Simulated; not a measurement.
**GaN (F-43m): H_i (antibonding, by N), q = −1**

One charge state (−1) of a hydrogen interstitial in GaN (F-43m), run in a cell of 54 host atoms with 1 H put in.

Main program and level: unnamed code; plane-wave PAW DFT, r2SCAN and HSE06; relaxation and single points of a defect supercell at fixed charge in a uniform background.

## 1. The structure

The cell holds 55 atoms: 27 Ga, 27 N and 1 H. Cell: a = 9.542 Å, b = 9.542 Å, c = 9.542 Å, α = 60.0°, β = 60.0°, γ = 60.0°. It derives from GaN (space group F-43m). Nearest the centre at fractional (0.461, 0.284, 0.461): H55 at 0.00 Å, N28 at 1.03 Å, Ga29 at 1.88 Å, Ga45 at 1.88 Å, Ga27 at 1.88 Å, N22 at 2.41 Å, N24 at 2.41 Å, N40 at 2.41 Å. The cell carries charge −1.

Coordinates:

```xyz
55
Lattice="0.0000 6.7473 6.7473 6.7473 0.0000 6.7473 6.7473 6.7473 0.0000" Properties=species:S:1:pos:R:3 pbc="T T T"
Ga    0.0000    0.0000    0.0000
N     1.1245    1.1245    1.1245
Ga    2.2491    2.2491    0.0000
N     3.3736    3.3736    1.1245
Ga    4.4982    4.4982    0.0000
N     5.6227    5.6227    1.1245
Ga    2.2491    0.0000    2.2491
N     3.3736    1.1245    3.3736
Ga    4.4981    2.2491    2.2491
N     5.6228    3.3736    3.3736
Ga    6.7473    4.4982    2.2491
N     7.8719    5.6227    3.3736
Ga    4.4982    0.0000    4.4982
N     5.6227    1.1245    5.6227
Ga    6.7473    2.2491    4.4982
N     7.8719    3.3736    5.6227
Ga    8.9964    4.4982    4.4982
N    10.1209    5.6227    5.6227
Ga    0.0000    2.2491    2.2491
N     1.1245    3.3736    3.3736
Ga    2.2491    4.4981    2.2491
N     3.3736    5.6228    3.3736
Ga    4.4982    6.7473    2.2491
N     5.6227    7.8719    3.3736
Ga    2.2491    2.2491    4.4981
N     3.3736    3.3736    5.6228
Ga    4.4981    4.4981    4.4981
N     5.6228    5.6228    5.6228
Ga    6.7473    6.7473    4.4981
N     7.8719    7.8719    5.6228
Ga    4.4982    2.2491    6.7473
N     5.6227    3.3736    7.8719
Ga    6.7473    4.4981    6.7473
N     7.8719    5.6228    7.8719
Ga    8.9964    6.7473    6.7473
N    10.1209    7.8719    7.8719
Ga    0.0000    4.4982    4.4982
N     1.1245    5.6227    5.6227
Ga    2.2491    6.7473    4.4982
N     3.3736    7.8719    5.6227
Ga    4.4982    8.9964    4.4982
N     5.6227   10.1209    5.6227
Ga    2.2491    4.4982    6.7473
N     3.3736    5.6227    7.8719
Ga    4.4981    6.7473    6.7473
N     5.6228    7.8719    7.8719
Ga    6.7473    8.9964    6.7473
N     7.8719   10.1209    7.8719
Ga    4.4982    4.4982    8.9964
N     5.6227    5.6227   10.1209
Ga    6.7473    6.7473    8.9964
N     7.8719    7.8719   10.1209
Ga    8.9964    8.9964    8.9964
N    10.1209   10.1209   10.1209
H     5.0281    6.2175    5.0281
```

The host's dielectric constants go in as inputs: 6.00 for the electrons alone, 10.56 with the ions, computed on the host (DFPT, PBEsol).

The cell's shortest repeat is 9.5 Å.

## 2. Geometry, r2SCAN

Each atom starts 0.05 Å or so off its site in a random direction: a symmetric start keeps its symmetry, and would miss off-centre moves and Jahn–Teller distortions. Forces are taken on a 2×2×2 shifted mesh. The cell holds 1 electron more than the neutral one, with a uniform background that keeps it neutral on the whole.

Input file qm1.relax/input.yaml:

```yaml
crystal:
  lattice:
    - [0.0, 2.24909695, 2.24909695]
    - [2.24909695, 0.0, 2.24909695]
    - [2.24909695, 2.24909695, 0.0]
  atoms:
    - { symbol: Ga, position: [0.0, 0.0, 0.0] }
    - { symbol: "N", position: [0.25, 0.25, 0.25] }
  supercell: [3, 3, 3]
  defects:
    - { interstitial: { symbol: H, position: [0.460735, 0.284462, 0.460735] } }
total_charge: -1
basis:
  ecutwfc: 500
  xc_grid: 2
hamiltonian:
  xc: r2scan
  pseudopotentials: { kind: paw, paw: { folder: soft_1 } }
kpoints:
  mp_grid: { grid: [2, 2, 2], shift: [0.5, 0.5, 0.5] }
scf:
  occupations: { method: fixed }
  max_iter: 80
output:
  forces: true
  charged_corrections:
    epsilon: 6.0
    static_epsilon: 10.56
    defect_position: [0.460735, 0.284462, 0.460735]
relax:
  f_tol: 0.02
  max_steps: 60
  random_displacement: { amplitude: 0.05, seed: 86 }
checkpoint:
  write: "../qm1.relax.run"
  compress: false
  write_wavefunctions: true
  write_every: 100000
```

The run is started by

```
$ dft run input.yaml --threads 32 --pin off --max-ram 84787MiB --backend cuda --events-out ev --progress --plain --runs-dir out --max-vram 78GiB
```

Numbers of over 12 decimals in the logs are rounded to 6 here.

Output:

```text
[... repeated set-up lines and file paths are left out, and long positions are rounded to six places ...]
Engine: dft, aarch64-unknown-linux-gnu
Pseudopotentials: kind: paw
Pseudopotential: Ga, paw, valence charge 13, recommended cutoff 500 eV (meta_gga), soft_1/Ga.paw
Pseudopotential: N, paw, valence charge 5, recommended cutoff 500 eV (meta_gga), soft_1/N.paw
Pseudopotential: H, paw, valence charge 1, recommended cutoff 500 eV (meta_gga), soft_1/H.paw
Functional definition: r2SCAN
  parameter k0 = 0.174
  parameter k1 = 0.065
  parameter a1 = 4.9479
  exchange = r2scan_x(k0 = k0, k1 = k1, a1 = a1)
  correlation = r2scan_c
[...]
Crystal: 55 atoms, lattice volume = 614.353 Å³
Basis set: ecut = 500 eV, 15593 PW (Γ), exchange–correlation on 144×144×144 points (8 copies of the dense FFT grid, shifted against one another)
Bands: 299, of which v1, the nominal top of the filled ones, is band 244 counted from 1 (243 counted from 0)
Symmetry: 1 space group operations
k-points: 4 of 8 (time reversal used)
Non-local potential: Ga, projectors of the file, l = 0: 2, l = 1: 2, l = 2: 3, l = 3: 1
Non-local potential: N, projectors of the file, l = 0: 2, l = 1: 2, l = 2: 1
Non-local potential: H, projectors of the file, l = 0: 2, l = 1: 1
PAW form: soft (Blöchl's): semilocal exchange-correlation on the pseudo side does not see the compensation charge
PAW frozen core: Ga, regenerated for the run's functional (the file was generated under x = pbe(κ = 0.804, μ = 0.219515), c = pbe(β = 0.066725))
PAW frozen core: N, regenerated for the run's functional (the file was generated under x = pbe(κ = 0.804, μ = 0.219515), c = pbe(β = 0.066725))
PAW one-centre angular grid: Ga, 590 points (default); XC on 160 Gauss nodes
PAW one-centre angular grid: N, 302 points (default); XC on 160 Gauss nodes
PAW one-centre angular grid: H, 302 points (default); XC on 160 Gauss nodes
Initial density: superposition of atomic densities (chi_scale 0.1, normalization cell, long waves kept (reshape's long-wave potential 0.04 eV rms))
Initial wavefunctions: pseudopotential atomic-orbital guess
[...]
Functional: x = r2scan, c = r2scan; τ floored in thin density (d = 2e-4 eV/Å³)
SCF iter   1: F=—  HF=-112771.465997 eV  |Δ(HF+E_count)|=         —  Δρ=1.10e-1  dr2=6.50e1  dr2_τ=8.03e0  Hψ=3155
preconditioner: auto → Resta (q_TF=auto, 2.626 Å⁻¹)  ε∞=4.5  [insulator: Δε(μ)=0.584 eV  Ē_g=17.732 eV  n_scr=168 (ndim 8)  ℏωp=33.1 eV  f_vac=0.000  ε∞_Penn≈4.5]
SCF iter   2: F=—  HF=-112758.514006 eV  |Δ(HF+E_count)|=    1.30e1  Δρ=4.93e-2  dr2=8.47e0  dr2_τ=1.02e0  Hψ=2313
[...]
SCF iter   8: F=-112759.731575 eV  HF=-112759.731567 eV  |Δ(HF+E_count)|=   3.14e-5  Δρ=4.79e-5  dr2=8.75e-6  dr2_τ=3.23e-7  Hψ=4670
SCF 1 converged in 8 iterations: F = -112759.731575 eV  dr2 = 8.75e-6
  greatest PAW one-centre occupation: 0.995 electrons in one spin orbital (limit 2), on the Ga atom at site 26 (counted from 0), in its partial waves of l = 2
relax step   1: F+E_penalty+E_count = -112759.73157464 eV  Δ(F+E_penalty+E_count) = +0.000e0 eV  max|allowed force component| = 3.513e0 eV/Å  Δτ_max = 0.0000 Å  (8 SCF iters, dr2 threshold 1.00e-5 eV, accepted)
[... the SCF cycles and remarks between the steps are left out from here to the last step ...]
relax step   2: F+E_penalty+E_count = -112761.20228061 eV  Δ(F+E_penalty+E_count) = -1.471e0 eV  max|allowed force component| = 1.576e0 eV/Å  Δτ_max = 0.1064 Å  (6 SCF iters, dr2 threshold 1.00e-4 eV, accepted)
relax step   3: F+E_penalty+E_count = -112761.31893479 eV  Δ(F+E_penalty+E_count) = -1.167e-1 eV  max|allowed force component| = 3.756e0 eV/Å  Δτ_max = 0.1098 Å  (6 SCF iters, dr2 threshold 1.00e-4 eV, accepted)
relax step   4: F+E_penalty+E_count = -112761.68395864 eV  Δ(F+E_penalty+E_count) = -3.650e-1 eV  max|allowed force component| = 2.968e-1 eV/Å  Δτ_max = 0.1254 Å  (5 SCF iters, dr2 threshold 1.00e-4 eV, accepted)
relax step   5: F+E_penalty+E_count = -112761.70794275 eV  Δ(F+E_penalty+E_count) = -2.398e-2 eV  max|allowed force component| = 1.056e-1 eV/Å  Δτ_max = 0.0440 Å  (6 SCF iters, dr2 threshold 5.51e-6 eV, accepted)
relax step   6: F+E_penalty+E_count = -112761.72361036 eV  Δ(F+E_penalty+E_count) = -1.567e-2 eV  max|allowed force component| = 3.144e-1 eV/Å  Δτ_max = 0.0646 Å  (7 SCF iters, dr2 threshold 6.97e-7 eV, accepted)
relax step   7: F+E_penalty+E_count = -112761.80033038 eV  Δ(F+E_penalty+E_count) = -7.672e-2 eV  max|allowed force component| = 1.167e0 eV/Å  Δτ_max = 0.1965 Å  (7 SCF iters, dr2 threshold 1.25e-5 eV, accepted)
relax step   8: F+E_penalty+E_count = -112761.96405290 eV  Δ(F+E_penalty+E_count) = -1.637e-1 eV  max|allowed force component| = 1.471e0 eV/Å  Δτ_max = 0.1950 Å  (6 SCF iters, dr2 threshold 1.00e-4 eV, accepted)
relax step   9: F+E_penalty+E_count = -112762.12971062 eV  Δ(F+E_penalty+E_count) = -1.657e-1 eV  max|allowed force component| = 6.592e-1 eV/Å  Δτ_max = 0.1996 Å  (6 SCF iters, dr2 threshold 1.00e-4 eV, accepted)
relax step  10: F+E_penalty+E_count = -112762.17419809 eV  Δ(F+E_penalty+E_count) = -4.449e-2 eV  max|allowed force component| = 1.828e-1 eV/Å  Δτ_max = 0.0604 Å  (5 SCF iters, dr2 threshold 8.73e-5 eV, accepted)
relax step  11: F+E_penalty+E_count = -112762.18675403 eV  Δ(F+E_penalty+E_count) = -1.256e-2 eV  max|allowed force component| = 9.682e-2 eV/Å  Δτ_max = 0.0229 Å  (6 SCF iters, dr2 threshold 2.57e-6 eV, accepted)
relax step  12: F+E_penalty+E_count = -112762.18892681 eV  Δ(F+E_penalty+E_count) = -2.173e-3 eV  max|allowed force component| = 6.935e-2 eV/Å  Δτ_max = 0.0206 Å  (6 SCF iters, dr2 threshold 7.21e-7 eV, accepted)
relax step  13: F+E_penalty+E_count = -112762.18991319 eV  Δ(F+E_penalty+E_count) = -9.864e-4 eV  max|allowed force component| = 1.102e-2 eV/Å  Δτ_max = 0.0154 Å  (6 SCF iters, dr2 threshold 1.35e-6 eV, accepted)
[...]
SCF iter   2: F=-112762.189913 eV  HF=-112762.189913 eV  |Δ(HF+E_count)|=   1.84e-8  Δρ=2.27e-6  dr2=3.26e-8  dr2_τ=1.02e-9  Hψ=3511
SCF 14 converged in 2 iterations: F = -112762.189913 eV  dr2 = 3.26e-8
relax step  14: F+E_penalty+E_count = -112762.18991323 eV  Δ(F+E_penalty+E_count) = -4.345e-8 eV  max|allowed force component| = 1.102e-2 eV/Å  Δτ_max = 0.0000 Å  (2 SCF iters, accepted)
[...]
NSCF: frozen V_eff on 4 k-points
the band table was solved once a step of the walk had ended and its energy, with any forces and stress, was formed, with the checks that follow a solve (5178 applications of the Hamiltonian). They found nothing against the state; [...]
[...]
iter 1 solved again at ethr=6.84e-12 eV; its pass at ethr=3.10e-3 eV (dr2=3.34e-8 eV) is discarded
SCF iter   1: F=—  HF=-112762.189913 eV  |Δ(HF+E_count)|=         —  Δρ=2.27e-6  dr2=3.26e-8  dr2_τ=1.02e-9  Hψ=4296
[...]
SCF iter   2: F=-112762.189913 eV  HF=-112762.189913 eV  |Δ(HF+E_count)|=   1.51e-8  Δρ=1.55e-6  dr2=1.57e-8  dr2_τ=2.30e-10  Hψ=3164
SCF 15 converged in 2 iterations: F = -112762.189913 eV  dr2 = 1.57e-8
[...]
NSCF: frozen V_eff on 4 k-points
the band table was solved once a step of the walk had ended and its energy, with any forces and stress, was formed, with the checks that follow a solve (3853 applications of the Hamiltonian). They found nothing against the state; [...]
SCF converged after 2 iterations
Free energy (F): -112762.189913 eV
Harris-Foulkes:  -112762.189913 eV  (|F-HF|=8.86e-9)
Internal energy: -112762.189913 eV  (E = F + TS)
E sigma→0 (E₀):  -112762.189913 eV
Fermi energy:    12.228028 eV
--- Per-component energies (eV) ---
  E_band       = -386.623836
  E_kinetic    = 6537.739139
  E_local      = -38121.869947  (includes V_loc(G=0)·N_el)
  E_nonlocal   = -1433.833737
  E_hartree    = 24215.643783
  E_xc         = -3153.354427
  E_vxc        = -3816.967928  (∫ρ·V_xc dr)
  E_paw        = -57810.536140  (= ΣΔE_a)
  E_vpaw       = -12191.437913  (= ΣTr[D̂ρ^β])
  E_aug_tail   = 0.000435  (compensation charges beyond the density's cutoff)
  E_vtau       = 208.458755  (kinetic-family band-sum trace: ∫τ·v_τ [+ j·A + Jᵃ·Aᵃ] dr)
  E_ewald      = -42977.548006
  E_core_change = -18.431014  (= ΣΔE_core)
  E_smearing   = -0.000000  (= −TS)
  E_closure    = 0.000000  (closes the sum)
  E_deformation_potential = -18.137281  (in the stress; not in F)
  Σ components = -112762.189913   (vs F -112762.189913, Δ=0.00e0)
--- Forces (eV/Å), atoms counted from 1 ---
  atom   1  Ga    -0.00137457    -0.00080584     0.00043320
  atom   2  N      0.00025695    -0.00026629     0.00110400
  [... 4 atoms left out ...]
  [... 49 more lines of this table ...]
  max |Σ_I F_I| component: 2.04e-3 eV/Å
--- Charged-cell corrections in eV (Makov–Payne, q = -1.000 e, ε = 10.560) ---
  F (periodic)     = -112762.189913  (uncorrected; the corrections below are reported, never added to it)
  E_corr1          = +0.231646  (monopole, q²α_M/2εL)
  F Makov-Payne    = -112761.958267  (F + E_corr1; no measured alignment; for a localised charge, not one spread in a band: unchecked)
  no potential alignment in this run, which stands beside a crystal: run the host's input off dft write-host-input, and read the two finished runs by dft place-levels (neither reads a slab, a wire or a sheet, whose cell leaves a vacuum)
--- Band table (eV) ---
  k-point 0: bands = ["-7.8826", "-7.1570", "-6.7652", "-6.6234", "-6.6074", "-6.5736", "-6.5168", "-6.4997", "-6.4710", "-6.4501", [... rest cut ...]
  k-point 1: bands = ["-7.8621", "-7.0532", "-6.8856", "-6.7346", "-6.6560", "-6.6013", "-6.5060", "-6.4537", "-6.4424", "-6.3941", [... rest cut ...]
--- Relaxed structure (14 steps of the walk, 14 accepted, 0 SCFs on fresh bases) ---
  F+E_penalty+E_count = -112762.18991323 eV   max|allowed force component| = 1.102e-2 eV/Å
  atoms:
    - { symbol: Ga, position: [-0.001392, 0.005161, -0.001076] }
    - { symbol: N, position: [0.080682, 0.090655, 0.080963] }
    [... 4 atoms left out ...]
  [... 49 more lines of this table ...]
```

Run time: 16 s. Hardware: 1 × NVIDIA GB200 with 32 threads of Arm Neoverse V2, shared host; peak memory 2.2 GiB; 60 s of CPU time.

Relaxation path:

```
step  energy less that of the first step (eV)  largest force component (eV/Å)
   1                                   0.0000                          3.5127
   2                                  -1.4707                          1.5758
   3                                  -1.5874                          3.7561
   4                                  -1.9524                          0.2968
   5                                  -1.9764                          0.1056
   6                                  -1.9920                          0.3144
   7                                  -2.0688                          1.1673
   8                                  -2.2325                          1.4707
   9                                  -2.3981                          0.6592
  10                                  -2.4426                          0.1828
  11                                  -2.4552                          0.0968
  12                                  -2.4574                          0.0693
  13                                  -2.4583                          0.0110
  14                                  -2.4583                          0.0110
```

The atoms that moved most (Å, from the sites as typed, ahead of the random displacement, the mean shift of all atoms taken out):

```
atom      dx      dy      dz  length
 N28  -0.461   0.457  -0.462   0.797
 H55  -0.449   0.445  -0.450   0.776
 N34   0.055  -0.025   0.055   0.081
 N32   0.026  -0.053   0.053   0.079
 N16   0.052  -0.052   0.026   0.078
Ga33  -0.041   0.045  -0.039   0.073
Ga27  -0.009  -0.062  -0.009   0.063
Ga29   0.061   0.005  -0.005   0.061
```

The largest force component ends at 0.0110 eV/Å, within the tolerance of 0.02 eV/Å. The energy fell by 2.46 eV, counted from the randomly displaced start.

Neighbours of H55 at the end:

```
atom  distance (Å)
 N28         1.010
 N22         2.047
 N24         2.052
 N40         2.054
Ga27         2.230
Ga29         2.233
Ga45         2.234
Ga23         2.337
Ga39         2.339
Ga41         2.343
```

## 3. Single point

This run also reports how far each state near the gap is spread.

Input file qm1.semi/input.yaml:

```yaml
crystal:
  checkpoint: "../qm1.relax.run"
  host: checkpoint
total_charge: -1
basis:
  ecutwfc: 500
  xc_grid: 2
hamiltonian:
  xc: r2scan
  pseudopotentials: { kind: paw, paw: { folder: soft_1 } }
kpoints:
  mp_grid: { grid: [2, 2, 2], shift: [0.5, 0.5, 0.5] }
scf:
  occupations: { method: fixed }
  max_iter: 80
output:
  forces: true
  charged_corrections:
    epsilon: 6.0
    static_epsilon: 10.56
    defect_position: [0.460735, 0.284462, 0.460735]
  eigenvalues: true
  eigenstates: { localisation: true }
checkpoint:
  read: "../qm1.relax.run"
  write: "../qm1.semi.run"
  compress: false
  write_wavefunctions: false
  write_every: 100000
```

Output:

```text
[...]
crystal.checkpoint: the structure is that of <dir>, a `relax` run, at its step 14: its result, under r2scan at a charge of -1 e; 55 atoms read, 0 with a starting moment; crystal.structure_sha256 for this input is
[...]
device memory: the entry about to start is reckoned to put 10.9 GiB on a device that reports 182.5 GiB free (of which the cap on the GPU budget leaves the run 78.0 GiB)
GPU FFT provider: cuFFT
GPU libraries: cuBLAS 13.8.1, cuFFT 12.4.0, cuSOLVER 12.3.2
GPU matrix products: emulated (plane waves: as basis.precision tells), large ones in fixed point in workspaces of 1.00 GiB
Crystal: 55 atoms, lattice volume = 614.353 Å³
Basis set: ecut = 500 eV, 15593 PW (Γ), exchange–correlation on 144×144×144 points (8 copies of the dense FFT grid, shifted against one another)
Bands: 299, of which v1, the nominal top of the filled ones, is band 244 counted from 1 (243 counted from 0)
Symmetry: 1 space group operations
[...]
k-points: 4 of 8 (time reversal used)
[...]
GPU buffer pool allocated for 373248 grid points (all kernels)
GPU transforms: local potential and band sums: pruned to the plane-wave sphere, on 72×72×72
[...]
SCF iter   1: F=—  HF=-112762.189913 eV  |Δ(HF+E_count)|=         —  Δρ=1.55e-6  dr2=1.57e-8  dr2_τ=2.30e-10  Hψ=2938
[...]
SCF iter   2: F=-112762.189913 eV  HF=-112762.189913 eV  |Δ(HF+E_count)|=   6.33e-9  Δρ=1.06e-6  dr2=7.63e-9  dr2_τ=1.06e-10  Hψ=2192
SCF 1 converged in 2 iterations: F = -112762.189913 eV  dr2 = 7.63e-9
[...]
SCF converged after 2 iterations
Free energy (F): -112762.189913 eV
[...]
Internal energy: -112762.189913 eV  (E = F + TS)
E sigma→0 (E₀):  -112762.189913 eV
Fermi energy:    12.228028 eV
[...]
--- Forces (eV/Å), atoms counted from 1 ---
  atom   1  Ga    -0.00137333    -0.00080561     0.00043177
  atom   2  N      0.00025735    -0.00026621     0.00110284
  [... 4 atoms left out ...]
  [... 49 more lines of this table ...]
  max |Σ_I F_I| component: 2.02e-3 eV/Å
--- Charged-cell corrections in eV (Makov–Payne, q = -1.000 e, ε = 6.000 of the electrons, 10.560 with the ions) ---
[...]
E_corr1          = +0.407697  (monopole, q²α_M/2εL)
  F Makov-Payne    = n/a  (the rows are of the electrons' constant alone; dft place-levels tells what screens the charge)
[...]
--- Band table (eV) ---
[...]
```

The job ended after 2.5 s (1 × NVIDIA GB200 with 32 threads; peak memory 1.7 GiB; 14 s of CPU time).

[end of part 1 of 2]

[Logs are printed without paths, hosts, clocks, repeated set-up lines and the standing remarks that a program may print on its own settings, such as how far it seeks lower states.]

[Hosts, paths, dates, database ids (printed as entryN), source tags and the programs' standing remarks are cut or masked in the printed files.]

[A defect's name tells the site on which it was built; relaxed atoms can leave that site.]

[For some hosts the program warned that the k-mesh of the response run may be too coarse for force constants and the static dielectric constant; such warnings are not shown here.]
